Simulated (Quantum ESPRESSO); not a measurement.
**NaI (Fm-3m): functionals and potentials for phonons**

How much do the vibrations of NaI (Fm-3m) move from one level of theory to another?

Program: Quantum ESPRESSO 7.5. Level of theory: DFT LDA, scalar-relativistic, plane waves, PseudoDojo norm-conserving pseudopotentials. Results are calculated unless marked as measured.

This is a report of a sequence of runs, with most program output left out.

### Step 1. The starting structure

Symmetry: Fm-3m, No. 225, cubic system. Conventional cell: a = 6.473 Å, b = 6.473 Å, c = 6.473 Å, α = 90.00°, β = 90.00°, γ = 90.00°. Na has 6 I at 3.24 Å nearest. Nearest to I lie 6 Na at 3.24 Å. Farther neighbours and most contacts between anions are not listed.

### Step 2. A probe with smearing

Before anything dear is run, a loose run with smearing shows whether this is a metal and how far the cell is from rest.

Input file probe.in:

```
 &control
    calculation='scf',
    prefix='x',
    outdir='./tmp',
    pseudo_dir='./pseudo',
    tprnfor=.true.,
    tstress=.true.,
    verbosity='high',
 /
 &system
    ibrav=0,
    nat=2,
    ntyp=2,
    ecutwfc=88.0,
    occupations='smearing',
    smearing='gaussian',
    degauss=0.01,
 /
 &electrons
    conv_thr=1.0d-07,
    mixing_beta=0.7,
    electron_maxstep=100,
 /
ATOMIC_SPECIES
 Na     22.9898  Na.upf
 I     126.9045  I.upf
CELL_PARAMETERS angstrom
    -3.236400000    0.000000000    3.236400000
     0.000000000    3.236400000    3.236400000
    -3.236400000    3.236400000    0.000000000
ATOMIC_POSITIONS crystal
 Na     0.000000000   0.000000000   0.000000000
 I      0.500000000   0.500000000   0.500000000
K_POINTS automatic
 6 6 6 0 0 0
```

Launch:

```bash
$ OMP_NUM_THREADS=1 mpirun -n 4 pw.x -nk 4 -in probe.in > probe.out
```

Run time: 5.3 s. Hardware: 4 MPI ranks of Arm Neoverse V1, shared host.

Numbers from this step:

```yaml
volume_per_atom: 33.90 Å³
pressure: -1.629 GPa
gap_on_the_k_mesh: 3.329 eV
```

A gap of 3.3 eV opens on this mesh, so the crystal is taken as an insulator; the start stands at -1.6 GPa.

### Step 3. Relaxation

The relaxation runs at a cutoff a fifth above that of the response, since stress converges more slowly with the basis than frequencies do. Forces and stress are brought to rest with tight thresholds.

Input file relax.in:

```
 &control
    calculation='vc-relax',
    prefix='x',
    outdir='./tmp',
    pseudo_dir='./pseudo',
    tprnfor=.true.,
    tstress=.true.,
    forc_conv_thr=2.0d-05,
    etot_conv_thr=1.0d-07,
    nstep=40,
 /
 &system
    ibrav=0,
    nat=2,
    ntyp=2,
    ecutwfc=106,
    occupations='fixed',
    nbnd=10,
 /
 &electrons
    conv_thr=1.0d-11,
    mixing_beta=0.7,
    electron_maxstep=100,
 /
 &ions
 /
 &cell
    press_conv_thr=0.2,
 /
ATOMIC_SPECIES
 Na     22.9898  Na.upf
 I     126.9045  I.upf
CELL_PARAMETERS angstrom
    -3.236400000    0.000000000    3.236400000
     0.000000000    3.236400000    3.236400000
    -3.236400000    3.236400000    0.000000000
ATOMIC_POSITIONS crystal
 Na     0.000000000   0.000000000   0.000000000
 I      0.500000000   0.500000000   0.500000000
K_POINTS automatic
 8 8 8 0 0 0
```

Launch:

```bash
$ OMP_NUM_THREADS=1 mpirun -n 4 pw.x -nk 4 -in relax.in > relax.out
```

The job ended after 95 s (4 MPI ranks).

The steps of the relaxation:

```tsv
step	energy less that of the first step (eV)	largest force (eV/Å)	pressure (GPa)	volume (Å³)
1	0.0000	0.0000	-1.61	67.80
2	-0.0054	0.0000	-1.51	67.24
3	-0.0128	0.0000	-1.34	66.41
4	-0.0221	0.0000	-1.07	65.18
5	-0.0317	0.0000	-0.60	63.36
6	-0.0354	0.0000	0.08	61.17
7	-0.0354	0.0000	-0.01	61.42
8	-0.0354	0.0000	0.00	61.41
9	-0.0354	0.0000	0.00	61.41
```

```tsv
conventional cell, symmetrised	before	after	change
a (Å)	6.473	6.263	-3.2 %
b (Å)	6.473	6.263	-3.2 %
c (Å)	6.473	6.263	-3.2 %
volume (Å³/atom)	33.90	30.70	-9.4 %
```

The relaxed structure:

```xyz
2
Lattice="-3.1314 0.0000 3.1314 0.0000 3.1314 3.1314 -3.1314 3.1314 0.0000" Properties=species:S:1:pos:R:3 pbc="T T T"
Na    0.0000    0.0000    0.0000
I    -3.1314    3.1314    3.1314
```

The last row of the table of steps is pw.x's closing run on a basis chosen anew for the final cell, so its energy can jump.

This step gave:

* volume per atom: 30.70 Å³
* pressure: 0.001 GPa
* gap on the k-mesh: 3.611 eV

The volume changes by -9.4 % from the cell with which this run began.

### Step 4. Ground state

The response is built on this ground state, so it is converged far tighter than an energy would need. With a gap, occupations are fixed, which also allows the response to an electric field.

Input file scf.in:

```
 &control
    calculation='scf',
    prefix='x',
    outdir='./tmp',
    pseudo_dir='./pseudo',
    tprnfor=.true.,
    tstress=.true.,
 /
 &system
    ibrav=0,
    nat=2,
    ntyp=2,
    ecutwfc=88.0,
    occupations='fixed',
    nbnd=10,
 /
 &electrons
    conv_thr=1.0d-12,
    mixing_beta=0.7,
    electron_maxstep=100,
 /
ATOMIC_SPECIES
 Na     22.9898  Na.upf
 I     126.9045  I.upf
CELL_PARAMETERS angstrom
    -3.131362480    0.000000000    3.131362480
     0.000000000    3.131362480    3.131362480
    -3.131362480    3.131362480    0.000000000
ATOMIC_POSITIONS crystal
 Na     0.000000000   0.000000000   0.000000000
 I      0.500000000   0.500000000   0.500000000
K_POINTS automatic
 8 8 8 0 0 0
```

Launch:

```bash
$ OMP_NUM_THREADS=1 mpirun -n 4 pw.x -nk 4 -in scf.in > scf.out
```

Elapsed: 10 s, on 4 MPI ranks.

Numbers from this step:

```yaml
pressure: -0.003000 GPa
```

The cell stands at -0.0030 GPa, close enough for phonons.

### Step 5. Linear response at Γ

At q = 0 one unit cell holds all displacements; symmetry groups them into irreducible representations that are solved one by one. The response to a field gives ε∞ and the Born charges, which polar modes need.

Input file ph.in:

```
phonons
 &inputph
    prefix='x',
    outdir='./tmp',
    fildyn='g.dyn',
    tr2_ph=1.0d-18,
    epsil=.true.,
 /
0.000000000000 0.000000000000 0.000000000000
```

Launch:

```bash
$ OMP_NUM_THREADS=1 mpirun -n 4 ph.x -nk 4 -in ph.in > ph.out
```

It took 3.2 min on 4 MPI ranks.

Read from the output:

```
miss of the charge sum rule                                       : 0.002010 e
largest acoustic frequency at the zone centre before the sum rule : 3.62 cm⁻¹
highest optical zone-centre mode (no LO-TO term)                  : 130.5 cm⁻¹
lowest optical zone-centre mode                                   : 130.5 cm⁻¹
mean high-frequency dielectric constant                           : 3.642
largest Born charge in size (third of the trace)                  : 1.169 e
```

Born charge (rows field, columns displacement), before the sum rule (e), principal values of the symmetric part by kind of site:

```tsv
atom	atoms with these values	low	middle	high	mean
Na1	1	1.17	1.17	1.17	1.17
I2	1	-1.17	-1.17	-1.17	-1.17
```

In full for Na1:

```
1.17 0.00 0.00
0.00 1.17 0.00
0.00 0.00 1.17
```

High-frequency dielectric tensor:

```
3.64 0.00 0.00
0.00 3.64 0.00
0.00 0.00 3.64
```

The acoustic modes at Γ come out as far as 3.6 cm⁻¹ from zero, where they should vanish, a small numerical error; the Born charges miss their sum rule by 0.0020 e, which is good.

### Step 6. Zone-centre analysis

A rigid shift of the crystal must cost nothing, but grids and finite bases break this; the acoustic sum rule is imposed before the matrix is diagonalised again. With Born charges the intensities follow, and the static dielectric tensor.

Input file dynmat.in:

```
 &input
    fildyn='g.dyn',
    asr='simple',
    fileig='dynmat.eig',
    lperm=.true.,
 /
```

Launch:

```bash
$ dynmat.x -in dynmat.in > dynmat.out
```

It took 0.45 s on 1 thread.

Numbers from this step:

```yaml
highest_optical_zone_centre_mode_no_lo_to_term: 130.3 cm⁻¹
lowest_optical_zone_centre_mode: 130.3 cm⁻¹
mean_static_dielectric_constant: 6.954
```

Unit eigenvectors of the mass-weighted matrix after the sum rule; no LO-TO term. Modes at Γ, with each element's share of the kinetic energy:

```tsv
mode	frequency (cm⁻¹)	symmetry	Na %	I %
1	0.0	acoustic	15	85
2	0.0	acoustic	15	85
3	0.0	acoustic	15	85
4	130.3	T1u	85	15
5	130.3	T1u	85	15
6	130.3	T1u	85	15
```

Displacements in mode 5 (130.3 cm⁻¹), the largest set to 1:
```
Na1  0.00  0.00  1.00
I2   0.00  0.00 -0.18
```

Degenerate modes summed, no LO-TO term. Infrared lines, with heights relative to the strongest:

```tsv
position (cm⁻¹)	lines merged	label	IR intensity, relative
130	3	T1u	100
```

Static dielectric tensor (ions relaxed, fixed cell):

```
6.95 0.00 0.00
0.00 6.95 0.00
0.00 0.00 6.95
```

The rule moves no optical mode by more than 0.3 cm⁻¹.

### Step 7. Modes along a direction of q (1 0 0)

A longitudinal polar mode sets up a macroscopic field that stiffens it; the term hangs on the direction from which q goes to zero.

Input file dynmat.in:

```
 &input
    fildyn='g.dyn',
    asr='simple',
    fileig='dynmat.eig',
    q(1)=1.0,
    q(2)=0.0,
    q(3)=0.0,
 /
```

Launch:

```bash
$ dynmat.x -in dynmat.in > dynmat.out
```

It took 0.45 s on 1 thread.

Numbers from this step:

```
highest mode moved by the LO-TO term : 180.0 cm⁻¹
```

Zone-centre frequencies as printed; negative means imaginary. Modes:

```tsv
mode	frequency (cm⁻¹)
1	0
2	0
3	0
4	130.3
5	130.3
6	180
```

The field moves one mode, from 130 to 180 cm⁻¹; the others stay.

### Step 8. Relaxation, PBE+D3(BJ), GBRV ultrasoft

Each level has its own equilibrium cell, and frequencies belong to that cell.

The potential files change with the level, under the same file names as before.

This step: DFT PBE+D3(BJ), scalar-relativistic, plane waves, GBRV ultrasoft pseudopotentials (Quantum ESPRESSO 7.5).

Edit relax.in of step 3 so:

```diff
@@ -15,5 +15,9 @@
     ntyp=2,
-    ecutwfc=106,
+    ecutwfc=54,
+    ecutrho=324.0,
     occupations='fixed',
     nbnd=10,
+    vdw_corr='grimme-d3',
+    dftd3_version=4,
+    dftd3_threebody=.false.,
  /
@@ -33,5 +37,5 @@
 CELL_PARAMETERS angstrom
-    -3.236400000    0.000000000    3.236400000
-     0.000000000    3.236400000    3.236400000
-    -3.236400000    3.236400000    0.000000000
+    -3.131362480    0.000000000    3.131362480
+     0.000000000    3.131362480    3.131362480
+    -3.131362480    3.131362480    0.000000000
 ATOMIC_POSITIONS crystal
```

Launch:

```bash
$ OMP_NUM_THREADS=1 mpirun -n 4 pw.x -nk 4 -in relax.in > relax.out
```

Run time: 41 s. Hardware: 4 MPI ranks.

The steps of the relaxation:

```tsv
step	energy less that of the first step (eV)	largest force (eV/Å)	pressure (GPa)	volume (Å³)
1	0.0000	0.0000	1.04	61.41
2	-0.0020	0.0000	0.91	61.73
3	-0.0039	0.0000	0.78	62.09
4	-0.0062	0.0000	0.59	62.64
5	-0.0085	0.0000	0.32	63.45
6	-0.0095	0.0000	0.02	64.42
7	-0.0095	0.0000	0.00	64.47
8	-0.0095	0.0000	0.00	64.47
9	-0.0097	0.0000	0.00	64.47
```

```tsv
conventional cell, symmetrised	before	after	change
a (Å)	6.263	6.365	+1.6 %
b (Å)	6.263	6.365	+1.6 %
c (Å)	6.263	6.365	+1.6 %
volume (Å³/atom)	30.70	32.24	+5.0 %
```

Final coordinates:

```cif
data_structure
_symmetry_space_group_name_H-M 'P 1'
_symmetry_Int_Tables_number 1
_cell_length_a 4.5009
_cell_length_b 4.5009
_cell_length_c 4.5009
_cell_angle_alpha 60.000
_cell_angle_beta 60.000
_cell_angle_gamma 60.000
_cell_volume 64.47
loop_
_atom_site_label
_atom_site_type_symbol
_atom_site_fract_x
_atom_site_fract_y
_atom_site_fract_z
_atom_site_occupancy
Na1 Na 0.00000 0.00000 0.00000 1
I2 I 0.50000 0.50000 0.50000 1
```

Numbers from this step:

- volume per atom: 32.24 Å³
- pressure: 0.004 GPa
- gap on the k-mesh: 3.779 eV

The volume changes by +5.0 % from the cell with which this run began.

### Step 9. Ground state, PBE+D3(BJ), GBRV ultrasoft

Edit scf.in of step 4 so:

```diff
@@ -12,5 +12,9 @@
     ntyp=2,
-    ecutwfc=88.0,
+    ecutwfc=45.0,
+    ecutrho=270.0,
     occupations='fixed',
     nbnd=10,
+    vdw_corr='grimme-d3',
+    dftd3_version=4,
+    dftd3_threebody=.false.,
  /
@@ -25,5 +29,5 @@
 CELL_PARAMETERS angstrom
-    -3.131362480    0.000000000    3.131362480
-     0.000000000    3.131362480    3.131362480
-    -3.131362480    3.131362480    0.000000000
+    -3.182607287    0.000000000    3.182607287
+     0.000000000    3.182607287    3.182607287
+    -3.182607287    3.182607287    0.000000000
 ATOMIC_POSITIONS crystal
```

Launch:

```bash
$ OMP_NUM_THREADS=1 mpirun -n 4 pw.x -nk 4 -in scf.in > scf.out
```

Run time: 7.1 s. Hardware: 4 MPI ranks.

Numbers from this step:

```
pressure          : -0.005 GPa
gap on the k-mesh : 3.780 eV
```

### Step 10. Hessian of the dispersion term, PBE+D3(BJ), GBRV ultrasoft

The dispersion term is no part of the electronic response, so its second derivatives are made apart and read by ph.x.

Input file d3hess.in:

```
 &input
    prefix='x',
    outdir='./tmp',
    step=0.001,
 /
```

Launch:

```bash
$ d3hess.x -in d3hess.in > d3hess.out
```

The job ended after 1.6 s (1 thread).

### Step 11. Zone-centre response, PBE+D3(BJ), GBRV ultrasoft

It starts from a fresh copy of the ground state of step 9.

ph.in is that of step 5.

Launch:

```bash
$ OMP_NUM_THREADS=1 mpirun -n 4 ph.x -nk 4 -in ph.in > ph.out
```

Run time: 1.9 min. Hardware: 4 MPI ranks.

Read from the output:

```yaml
miss_of_the_charge_sum_rule: 0.001940 e
largest_acoustic_frequency_at_the_zone_centre_before_the_sum_rule: 3.07 cm⁻¹
highest_optical_zone_centre_mode_no_lo_to_term: 128.2 cm⁻¹
lowest_optical_zone_centre_mode: 128.2 cm⁻¹
mean_high_frequency_dielectric_constant: 3.471
largest_born_charge_in_size_third_of_the_trace: 1.183 e
```

Born charge (rows field, columns displacement), before the sum rule (e), principal values of the symmetric part by kind of site:

```tsv
atom	atoms with these values	low	middle	high	mean
Na1	1	1.18	1.18	1.18	1.18
I2	1	-1.18	-1.18	-1.18	-1.18
```

In full for Na1:

```
1.18 0.00 0.00
0.00 1.18 0.00
0.00 0.00 1.18
```

The acoustic modes at Γ come out as far as 3.1 cm⁻¹ from zero, where they should vanish, a small numerical error; the Born charges miss their sum rule by 0.0019 e, which is good.

### Step 12. Modes with the sum rule, PBE+D3(BJ), GBRV ultrasoft

Input file dynmat.in:

```
 &input
    fildyn='g.dyn',
    asr='simple',
    fileig='dynmat.eig',
    lperm=.true.,
 /
```

Launch:

```bash
$ dynmat.x -in dynmat.in > dynmat.out
```

Elapsed: 0.45 s, on 1 thread.

This step gave:

* highest optical zone-centre mode (no LO-TO term): 128.0 cm⁻¹
* lowest optical zone-centre mode: 128.0 cm⁻¹
* mean static dielectric constant: 6.816

Unit eigenvectors of the mass-weighted matrix after the sum rule; no LO-TO term. The modes at Γ (shares of kinetic energy by element, %):

```tsv
mode	frequency (cm⁻¹)	symmetry	Na %	I %
1	0.0	acoustic	15	85
2	0.0	acoustic	15	85
3	0.0	acoustic	15	85
4	128.0	T1u	85	15
5	128.0	T1u	85	15
6	128.0	T1u	85	15
```

With PBE+D3(BJ) and GBRV ultrasoft the highest optical mode lies at 128 cm⁻¹, -1.7 % from the first level, in a cell 5.0 % larger.

### Step 13. Check by a frozen phonon, PBE+D3(BJ), GBRV ultrasoft

The atoms are moved along one mode, by 0.015 Å at most in any Cartesian component, and the restoring forces give its frequency without the response code: a check of the response kernel of this functional.

frozen.in, as its differences from scf.in of step 9:

```diff
@@ -6,3 +6,2 @@
     tprnfor=.true.,
-    tstress=.true.,
  /
@@ -21,3 +20,3 @@
  &electrons
-    conv_thr=1.0d-12,
+    conv_thr=1.0d-11,
     mixing_beta=0.7,
@@ -33,4 +32,4 @@
 ATOMIC_POSITIONS crystal
- Na     0.000000000   0.000000000   0.000000000
- I      0.500000000   0.500000000   0.500000000
+ Na    -0.002356558   0.002356558  -0.002356558
+ I      0.500426889   0.499573111   0.500426889
 K_POINTS automatic
```

Launch:

```bash
$ OMP_NUM_THREADS=1 mpirun -n 4 pw.x -nk 4 -in frozen.in > frozen.out
```

The job ended after 9.5 s (4 MPI ranks).

This step gave:

- frequency from the forces: 128.2 cm⁻¹
- frequency from linear response: 128 cm⁻¹

The forces give 128.2 cm⁻¹ against 128.0 cm⁻¹ from linear response after the sum rule.

### Step 14. Relaxing the cell and atoms, Wu-Cohen GGA, GBRV ultrasoft

The potential files stay those of the level before; they were made for another functional, which input_dft overrides.

This step: DFT Wu-Cohen GGA, scalar-relativistic, plane waves, GBRV ultrasoft pseudopotentials (Quantum ESPRESSO 7.5).

Edit relax.in of step 8 so:

```diff
@@ -17,7 +17,5 @@
     ecutrho=324.0,
+    input_dft='wc',
     occupations='fixed',
     nbnd=10,
-    vdw_corr='grimme-d3',
-    dftd3_version=4,
-    dftd3_threebody=.false.,
  /
```

Launch:

```bash
$ OMP_NUM_THREADS=1 mpirun -n 4 pw.x -nk 4 -in relax.in > relax.out
```

Elapsed: 47 s, on 4 MPI ranks.

Step by step:

```tsv
step	energy less that of the first step (eV)	largest force (eV/Å)	pressure (GPa)	volume (Å³)
1	0.0000	0.0000	1.53	61.41
2	-0.0043	0.0000	1.35	61.89
3	-0.0084	0.0000	1.16	62.42
4	-0.0135	0.0000	0.88	63.22
5	-0.0187	0.0000	0.50	64.43
6	-0.0216	0.0000	0.04	66.13
7	-0.0216	0.0000	0.00	66.28
8	-0.0216	0.0000	0.00	66.29
9	-0.0218	0.0000	0.00	66.29
```

```tsv
conventional cell, symmetrised	before	after	change
a (Å)	6.263	6.424	+2.6 %
b (Å)	6.263	6.424	+2.6 %
c (Å)	6.263	6.424	+2.6 %
volume (Å³/atom)	30.70	33.14	+7.9 %
```

Final coordinates:

```
Na I
1.0
    -3.21216    0.00000    3.21216
     0.00000    3.21216    3.21216
    -3.21216    3.21216    0.00000
Na I
1 1
Cartesian
  0.0000 0.0000 0.0000
  -3.2122 3.2122 3.2122
```

This step gave:

```
volume per atom   : 33.14 Å³
pressure          : 0.004 GPa
gap on the k-mesh : 3.575 eV
```

The volume changes by +7.9 % from the cell with which this run began.

### Step 15. Self-consistent run for the response, Wu-Cohen GGA, GBRV ultrasoft

Edit scf.in of step 9 so:

```diff
@@ -14,7 +14,5 @@
     ecutrho=270.0,
+    input_dft='wc',
     occupations='fixed',
     nbnd=10,
-    vdw_corr='grimme-d3',
-    dftd3_version=4,
-    dftd3_threebody=.false.,
  /
@@ -29,5 +27,5 @@
 CELL_PARAMETERS angstrom
-    -3.182607287    0.000000000    3.182607287
-     0.000000000    3.182607287    3.182607287
-    -3.182607287    3.182607287    0.000000000
+    -3.212156521    0.000000000    3.212156521
+     0.000000000    3.212156521    3.212156521
+    -3.212156521    3.212156521    0.000000000
 ATOMIC_POSITIONS crystal
```

Launch:

```bash
$ OMP_NUM_THREADS=1 mpirun -n 4 pw.x -nk 4 -in scf.in > scf.out
```

Wall time 7.2 s (4 MPI ranks); 28 s of CPU time.

Read from the output:

- pressure: -0.005 GPa
- gap on the k-mesh: 3.576 eV

### Step 16. Linear response at Γ, Wu-Cohen GGA, GBRV ultrasoft

It starts from a fresh copy of the ground state of step 15.

ph.in is that of step 11.

Launch:

```bash
$ OMP_NUM_THREADS=1 mpirun -n 4 ph.x -nk 4 -in ph.in > ph.out
```

Wall time 2 min (4 MPI ranks).

This step gave:

```
miss of the charge sum rule                                       : 0.002210 e
largest acoustic frequency at the zone centre before the sum rule : 1.99 cm⁻¹
highest optical zone-centre mode (no LO-TO term)                  : 117.8 cm⁻¹
lowest optical zone-centre mode                                   : 117.8 cm⁻¹
mean high-frequency dielectric constant                           : 3.470
largest Born charge in size (third of the trace)                  : 1.188 e
```

Born charge (rows field, columns displacement), before the sum rule (e), principal values of the symmetric part by kind of site:

```tsv
atom	atoms with these values	low	middle	high	mean
Na1	1	1.19	1.19	1.19	1.19
I2	1	-1.19	-1.19	-1.19	-1.19
```

In full for I2:

```
-1.19  0.00  0.00
 0.00 -1.19  0.00
 0.00  0.00 -1.19
```

The acoustic modes at Γ come out as far as 2.0 cm⁻¹ from zero, where they should vanish, a small numerical error; the Born charges miss their sum rule by 0.0022 e, which is good.

### Step 17. Zone-centre analysis, Wu-Cohen GGA, GBRV ultrasoft

dynmat.in is that of step 12.

Launch:

```bash
$ dynmat.x -in dynmat.in > dynmat.out
```

Wall time 0.46 s (1 thread).

Read from the output:

* highest optical zone-centre mode (no LO-TO term): 117.7 cm⁻¹
* lowest optical zone-centre mode: 117.7 cm⁻¹
* mean static dielectric constant: 7.346

Unit eigenvectors of the mass-weighted matrix after the sum rule; no LO-TO term. Modes at Γ, with each element's share of the kinetic energy:

```tsv
mode	frequency (cm⁻¹)	symmetry	Na %	I %
1	0.0	acoustic	15	85
2	0.0	acoustic	15	85
3	0.0	acoustic	15	85
4	117.7	T1u	85	15
5	117.7	T1u	85	15
6	117.7	T1u	85	15
```

With Wu-Cohen GGA and GBRV ultrasoft the highest optical mode lies at 118 cm⁻¹, -9.6 % from the first level, in a cell 7.9 % larger.

### Step 18. Check by a frozen phonon, Wu-Cohen GGA, GBRV ultrasoft

Input file frozen.in:

```
 &control
    calculation='scf',
    prefix='x',
    outdir='./tmp',
    pseudo_dir='./pseudo',
    tprnfor=.true.,
 /
 &system
    ibrav=0,
    nat=2,
    ntyp=2,
    ecutwfc=45.0,
    ecutrho=270.0,
    input_dft='wc',
    occupations='fixed',
    nbnd=10,
 /
 &electrons
    conv_thr=1.0d-11,
    mixing_beta=0.7,
    electron_maxstep=100,
 /
ATOMIC_SPECIES
 Na     22.9898  Na.upf
 I     126.9045  I.upf
CELL_PARAMETERS angstrom
    -3.212156521    0.000000000    3.212156521
     0.000000000    3.212156521    3.212156521
    -3.212156521    3.212156521    0.000000000
ATOMIC_POSITIONS crystal
 Na     0.002334880   0.002334880  -0.002334880
 I      0.499577038   0.499577038   0.500422962
K_POINTS automatic
 8 8 8 0 0 0
```

Launch:

```bash
$ OMP_NUM_THREADS=1 mpirun -n 4 pw.x -nk 4 -in frozen.in > frozen.out
```

Elapsed: 11 s, on 4 MPI ranks; 42 s of CPU time.

Numbers from this step:

```yaml
frequency_from_the_forces: 117.8 cm⁻¹
frequency_from_linear_response: 117.7 cm⁻¹
```

The forces give 117.8 cm⁻¹ against 117.7 cm⁻¹ from linear response after the sum rule.

(Part 1 of 2 ends here.)

[Host names and launcher messages were left out of these logs when they were recorded.]

[Logs are printed without paths, hosts, clocks, repeated set-up lines and the standing remarks that a program may print on its own settings, such as how far it seeks lower states.]

[Hosts, paths, dates, database ids (printed as entryN), source tags and the programs' standing remarks are cut or masked in the printed files.]
